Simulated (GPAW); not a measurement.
## MoS2 (P6_3/mmc): changed settings of a GW run in GPAW

What do changed inputs do to GW on MoS2 (P6_3/mmc)?

Method: LDA and many-body steps on it, plane waves, in GPAW 26.7.0.

The database entry behind the starting cell differs from later determinations by our own check (about 0.3 % long), so it need not match the best structure at ambient conditions.

## (1) Starting point

It takes space group P6_3/mmc (No. 194, hexagonal). The conventional cell has a = 3.169 Å, b = 3.169 Å, c = 12.324 Å, α = 90.00°, β = 90.00°, γ = 120.00°. Nearest to Mo lie 6 S at 2.41 Å. Nearest to S lie 3 Mo at 2.41 Å. Farther neighbours and most contacts between anions are not listed.

Structure file:

```xyz
6
Lattice="3.1690 0.0000 0.0000 -1.5845 2.7444 0.0000 0.0000 0.0000 12.3240" Properties=species:S:1:pos:R:3 pbc="T T T"
Mo    0.0000    1.8296    3.0810
Mo    1.5845    0.9148    9.2430
S     0.0000    1.8296    7.6779
S     1.5845    0.9148    1.5159
S     0.0000    1.8296   10.8081
S     1.5845    0.9148    4.6461
```

The cell and positions come from the Crystallography Open Database and are kept as given unless a step says otherwise.

## (2) Base

This step: GPAW 26.7.0; G0W0 on LDA, plane waves, PAW.

G0W0 replaces the xc potential by the self-energy, built once from these orbitals. Only a window of levels is corrected, while the sums run over the empty bands that the input names.

run.py reads:

```python
import json
import numpy as np
from gpaw.mpi import world
from gpaw.response.g0w0 import G0W0

gw = G0W0('full.gpw',
    filename='gw',
    kpts=[0, 4, 8],
    bands=(24, 28),
    ecut=60,
    nbands=113,
    integrate_gamma='WS',
    ppa=True)
gw.calculate()
res = {mode: {k: v for k, v in r.items() if k != 'sigma_eskwn'}
       for mode, r in gw.all_results.items()}

if world.rank == 0:
    with open('result.json', 'w') as f:
        json.dump(res, f, default=lambda x: x.tolist())
```

The run is started by

```bash
$ mpirun -n 4 gpaw python run.py
```

Numbers of over 12 decimals in the logs are rounded to 6 here.

What it wrote:

```text
Using integrator: PointIntegrator
FrequencyGridDescriptor(from 0.000+0.000j to 0.000+27.211j eV, 2 points)
Nonperiodic BCs:  [False False False]
Using integrator: PointIntegrator
FrequencyGridDescriptor(from 0.000+0.000j to 0.000+27.211j eV, 2 points)
Nonperiodic BCs:  [False False False]
  ___  _ _ _
 |   || | | |
 | | || | | |
 |__ ||_____|
 |___|

BZ k-points: Symmetries present (total): 12

  [... matrices ...]
72 k-points: 6 x 6 x 2 Monkhorst-Pack grid + [1/12,1/12,1/4]
14 k-points in the irreducible part of the Brillouin zone
       k-points in crystal coordinates                weights
   0:     0.00000000    0.00000000    0.00000000          1/72
   1:     0.00000000    0.00000000    0.50000000          1/72
   2:     0.16666667    0.00000000    0.00000000          6/72
   3:     0.16666667    0.00000000    0.50000000          6/72
   4:     0.33333333   -0.16666667    0.00000000          6/72
   5:     0.33333333   -0.16666667    0.50000000          6/72
   6:     0.33333333    0.00000000    0.00000000          6/72
   7:     0.33333333    0.00000000    0.50000000          6/72
   8:     0.33333333    0.33333333    0.00000000          2/72
   9:     0.33333333    0.33333333    0.50000000          2/72
          ...
  13:     0.50000000    0.50000000    0.50000000          3/72

Distributing spins, k-points and bands (1 x 3 x 4) over 4 processes
Number of blocks: 1

Quasi particle states:
k-points (IBZ indices): [0, 4, 8]
Band range: (24, 28)
  [... matrices ...]
Computational parameters:
Plane wave cut-off: 60 eV
Number of bands: 113
Coulomb cutoff: None
Broadening: 0.1 eV

fxc modes: GW
Kernel: RPA
Using Godby-Needs plasmon-pole approximation:
  Fitting energy: i*E0, E0 = 1.000 Hartree
Summing all q:

Calculating screened Coulomb potential
No Coulomb truncation
FrequencyGridDescriptor(from 0.000+0.000j to 0.000+27.211j eV, 2 points)
Removing empty qpoint cache files...

Calculating chi0 body with:
    Ground state adapter containing:
    Number of spins: 1
    Number of kpoints: 72
    Number of irreducible kpoints: 14
    Number of completely occupied states: 26
    Number of partially occupied states: 26
    Occupied states memory: 6.3984375 M / cpu

    Linear response parametrization:
    q_c: [1.3877787807814457e-17, 1.3877787807814457e-17, 0.0]
    Number of frequency points: 2
    Planewave cutoff: 60.0
    Number of bands: 113
    Number of planewaves: 99
    Broadening (eta): 1e-06
    comm.size: 4
    kncomm.size: 4
    blockcomm.size: 1

    Memory estimate of potentially large arrays:
        chi0_wGG: 0.299103 M / cpu
Integrating chi0 body.

Symmetries of q_c:
    Direct symmetries (Uq -> q): 12
    Indirect symmetries (TUq -> q): 0
In total 12 allowed symmetries.

  [... matrices ...]
14 groups of equivalent kpoints. 80.555556% reduction.

Integral kind: response function
Integrating chi0 head and wings.

Symmetries of q_c:
    Direct symmetries (Uq -> q): 12
    Indirect symmetries (TUq -> q): 0
In total 12 allowed symmetries.

  [... matrices ...]
14 groups of equivalent kpoints. 80.555556% reduction.

Integral kind: response function wings

Calculating chi0 body with:
    Ground state adapter containing:
    Number of spins: 1
    Number of kpoints: 72
    Number of irreducible kpoints: 14
    Number of completely occupied states: 26
    Number of partially occupied states: 26
[... the further q-points ...]

Results:
f:      Occupation numbers
eps:     KS-eigenvalues [eV]
vxc:     KS vxc [eV]
exx:     Exact exchange [eV]
sigma:   Self-energies [eV]
dsigma:  Self-energy derivatives
Z:       Renormalization factors
qp:      QP-energies [eV]

k-point 0 (0): (0.000, 0.000, 0.000)                GW
band       f     eps     vxc     exx   sigma  dsigma       Z      qp
                                                                   GW
  24   1.000   6.787 -16.293 -18.450   2.449  -0.272   0.786   7.016
  25   1.000   7.947 -19.433 -19.675   1.306  -0.278   0.782   8.778
  26   0.000  10.024 -18.779 -13.861  -3.280  -0.274   0.785  11.310
  27   0.000  10.024 -18.779 -13.861  -3.280  -0.274   0.785  11.309

k-point 1 (4): (0.333, -0.167, 0.000)                GW
band       f     eps     vxc     exx   sigma  dsigma       Z      qp
                                                                   GW
  24   1.000   6.450 -18.686 -19.733   2.023  -0.284   0.779   7.210
  25   1.000   6.475 -18.796 -19.779   2.000  -0.285   0.778   7.266
[...]
k-point 2 (8): (0.333, 0.333, 0.000)                GW
band       f     eps     vxc     exx   sigma  dsigma       Z      qp
                                                                   GW
[...]
25   1.000   7.316 -19.379 -19.448   1.245  -0.278   0.782   8.235
  26   0.000   8.952 -20.859 -16.199  -2.755  -0.280   0.781  10.440
  27   0.000   8.952 -20.859 -16.199  -2.755  -0.280   0.781  10.440
```

The job ended after 84 s (4 MPI ranks of Arm Neoverse V2, shared host; peak memory 2 GiB; 5.6 min of CPU time).

This step gave:

| Quantity | Value |
| --- | --- |
| G0W0 gap on the points computed | 1.153 eV |
| least direct G0W0 gap on the computed points | 2.205 eV |
| Z at the valence top | 0.7822 |
| Z at the conduction bottom | 0.7899 |
| starting gap on the mesh | 0.8093 eV |
| k of the valence top | 0, 0, 0 |
| k of the conduction bottom | 0.3333, -0.1667, 0 |

The gap on the mesh goes from 0.81 eV to 1.15 eV, a correction of +0.34 eV.

## (3) More bands than the file holds

run.py, as its differences from that of step 2:

```diff
@@ -9,4 +9,4 @@
     bands=(24, 28),
-    ecut=60,
-    nbands=113,
+    ecut=80,
+    nbands=2094,
     integrate_gamma='WS',
```

The run is started by

```bash
$ mpirun -n 4 gpaw python run.py
```

What it wrote:

```text
Using integrator: PointIntegrator
FrequencyGridDescriptor(from 0.000+0.000j to 0.000+27.211j eV, 2 points)
Nonperiodic BCs:  [False False False]
Using integrator: PointIntegrator
FrequencyGridDescriptor(from 0.000+0.000j to 0.000+27.211j eV, 2 points)
Nonperiodic BCs:  [False False False]
  ___  _ _ _
 |   || | | |
 | | || | | |
 |__ ||_____|
 |___|

BZ k-points: Symmetries present (total): 12

  [... matrices ...]
72 k-points: 6 x 6 x 2 Monkhorst-Pack grid + [1/12,1/12,1/4]
14 k-points in the irreducible part of the Brillouin zone
       k-points in crystal coordinates                weights
   0:     0.00000000    0.00000000    0.00000000          1/72
   1:     0.00000000    0.00000000    0.50000000          1/72
   2:     0.16666667    0.00000000    0.00000000          6/72
[...]
9:     0.33333333    0.33333333    0.50000000          2/72
          ...
  13:     0.50000000    0.50000000    0.50000000          3/72

Distributing spins, k-points and bands (1 x 3 x 4) over 4 processes
Number of blocks: 1

Quasi particle states:
k-points (IBZ indices): [0, 4, 8]
Band range: (24, 28)
  [... matrices ...]
Computational parameters:
Plane wave cut-off: 80 eV
Number of bands: 2094
Coulomb cutoff: None
Broadening: 0.1 eV

fxc modes: GW
Kernel: RPA
Using Godby-Needs plasmon-pole approximation:
  Fitting energy: i*E0, E0 = 1.000 Hartree
Summing all q:

Calculating screened Coulomb potential
No Coulomb truncation
FrequencyGridDescriptor(from 0.000+0.000j to 0.000+27.211j eV, 2 points)
Removing empty qpoint cache files...

Calculating chi0 body with:
    Ground state adapter containing:
    Number of spins: 1
    Number of kpoints: 72
    Number of irreducible kpoints: 14
    Number of completely occupied states: 26
    Number of partially occupied states: 26
    Occupied states memory: 6.3984375 M / cpu

    Linear response parametrization:
    q_c: [1.3877787807814457e-17, 1.3877787807814457e-17, 0.0]
    Number of frequency points: 2
    Planewave cutoff: 80.0
    Number of bands: 2094
    Number of planewaves: 167
    Broadening (eta): 1e-06
    comm.size: 4
    kncomm.size: 4
    blockcomm.size: 1

    Memory estimate of potentially large arrays:
        chi0_wGG: 0.851105 M / cpu
Integrating chi0 body.

Symmetries of q_c:
    Direct symmetries (Uq -> q): 12
    Indirect symmetries (TUq -> q): 0
In total 12 allowed symmetries.

  [... matrices ...]
14 groups of equivalent kpoints. 80.555556% reduction.

Integral kind: response function

--- the script ended with ---
AssertionError: Increase GS-nbands or decrease chi0-nbands!
```

Run time: 12 s. Hardware: 4 MPI ranks; peak memory 1.2 GiB.

The run stopped with an error after 12 s.

The program's words: AssertionError: Increase GS-nbands or decrease chi0-nbands!

The fault put into this input: more bands than the file holds.

## (4) Side by side

Times are wall times on 4 MPI ranks of Arm Neoverse V2, shared host, good to a factor of about two.

```tsv
run	mesh	bands	screening cutoff (eV)	DFT gap (eV)	gap on the mesh (eV)	direct (eV)	time
base	6×6×2	113	60	0.809	1.153	2.205	84 s
```

## (5) Summary of results

```json
{
  "base": "1.153 eV",
  "known limits": "not at the basis limit; no spin-orbit coupling; coarse k mesh"
}
```

**Reading.** Bands and cutoff are finite, so the gap is not at the basis limit. The miss can reach some tenths of an eV and take either sign; the mesh is an error of its own. These stock PAW sets were not made for GW. In the G0W0 run levels were corrected at 3 k points alone, so a gap called «on the mesh» is the least over those, and an edge elsewhere would be missed. The 6×6×2 mesh is coarse for this cell, which bears on the long-range parts of exchange and screening. The many-body steps are scalar-relativistic: spin-orbit coupling is not in them.

[Paths, hosts, dates, memory and timing lines, banners, echoed tables and standing remarks are left out of the program output.]

[Logs are printed without paths, hosts, clocks, repeated set-up lines and the standing remarks that a program may print on its own settings, such as how far it seeks lower states.]

[Runs of the session that timed out or met a known fault of the program may be left out.]

[Hosts, paths, dates, database ids (printed as entryN), source tags and the programs' standing remarks are cut or masked in the printed files.]
